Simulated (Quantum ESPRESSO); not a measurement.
# Calculated records

```
! title: SiC (Moissanite 3C): phonons by linear response
! method: DFT LDA, scalar-relativistic, plane waves, PseudoDojo norm-conserving pseudopotentials
! program: Quantum ESPRESSO 7.5
! settings of one run: cutoff 82 Ry, 12×12×12 k-mesh, fixed occupations, response threshold 1.00e-18, field response on, 4×4×4 q-mesh
! notes: These are harmonic frequencies at zero temperature: anharmonic shifts and linewidths and thermal expansion are left out.
! space group after relaxation: F-43m
! volume per atom: 10.1 Å³
! gap on the k-mesh: 1.31 eV
! highest optical zone-centre mode (no LO-TO term): 798.1 cm⁻¹
! highest mode moved by the LO-TO term: 973.9 cm⁻¹
! mean high-frequency dielectric constant: 6.88
! largest Born charge in size (third of the trace): 2.72 e
! mean static dielectric constant: 10.2
! q mesh: 4×4×4
! lowest mode on the q mesh (acoustic ones at the zone centre apart): 196.9 cm⁻¹
! zero-point energy per atom: 111.3 meV
! heat capacity at 300 K: 13.4 J/(mol atoms K)
! vibrational entropy at 300 K: 8.40 J/(mol atoms K)
! imaginary modes on the q mesh: none
CELL_PARAMETERS angstrom
-2.16279 0.00000 2.16279
0.00000 2.16279 2.16279
-2.16279 2.16279 0.00000
ATOMIC_POSITIONS crystal
Si 0.00000 0.00000 0.00000
C 0.25000 0.25000 0.25000
```

Measured cost of this study's runs, whether or not they are used above (LDA, SiC, 2 atoms), on shared hosts:

| program | run | k-mesh | cutoff | q-mesh | hardware | runs | wall time |
| --- | --- | --- | --- | --- | --- | --- | --- |
| Quantum ESPRESSO's pw.x | SCF | 8×8×8 | 82 Ry | – | 4 MPI ranks of AMD EPYC 7R43 (Zen 3) | 1 | 3.3 s |
| Quantum ESPRESSO's pw.x | cell relaxation | 10×10×10 | 98 Ry | – | 4 MPI ranks of AMD EPYC 7R43 (Zen 3) | 1 | 21 s |
| Quantum ESPRESSO's pw.x | SCF | 12×12×12 | 82 Ry | – | 4 MPI ranks of AMD EPYC 7R43 (Zen 3) | 1 | 7.8 s |
| Quantum ESPRESSO's ph.x | phonons by linear response | 12×12×12 | 82 Ry | 4×4×4 | 4 MPI ranks of AMD EPYC 7R43 (Zen 3) | 1 | 30 min |
| Quantum ESPRESSO's q2r.x | real-space force constants | 12×12×12 | 82 Ry | 4×4×4 | 1 thread of AMD EPYC 7R43 (Zen 3) | 1 | 0.77 s |
| Quantum ESPRESSO's matdyn.x | phonon dispersion | 12×12×12 | 82 Ry | 4×4×4 | 1 thread of AMD EPYC 7R43 (Zen 3) | 2 | 0.75 to 0.81 s each |
| Quantum ESPRESSO's matdyn.x | phonon density of states | 12×12×12 | 82 Ry | 4×4×4 | 1 thread of AMD EPYC 7R43 (Zen 3) | 1 | 16 s |
| Quantum ESPRESSO's dynmat.x | zone-centre modes, IR and Raman | 12×12×12 | 82 Ry | – | 1 thread of AMD EPYC 7R43 (Zen 3) | 3 | 0.72 to 0.73 s each |
| Quantum ESPRESSO's dynmat.x | zone-centre modes, IR and Raman (altered settings) | 12×12×12 | 82 Ry | – | 1 thread of AMD EPYC 7R43 (Zen 3) | 1 | 0.73 s |

Each time is that of one step. Some steps read the files of earlier runs, which need not all be listed here.

[Host names and launcher messages were left out of these logs when they were recorded.]

[Logs are printed without paths, hosts, clocks, repeated set-up lines and the standing remarks that a program may print on its own settings, such as how far it seeks lower states.]

[Hosts, paths, dates, database ids (printed as entryN), source tags and the programs' standing remarks are cut or masked in the printed files.]
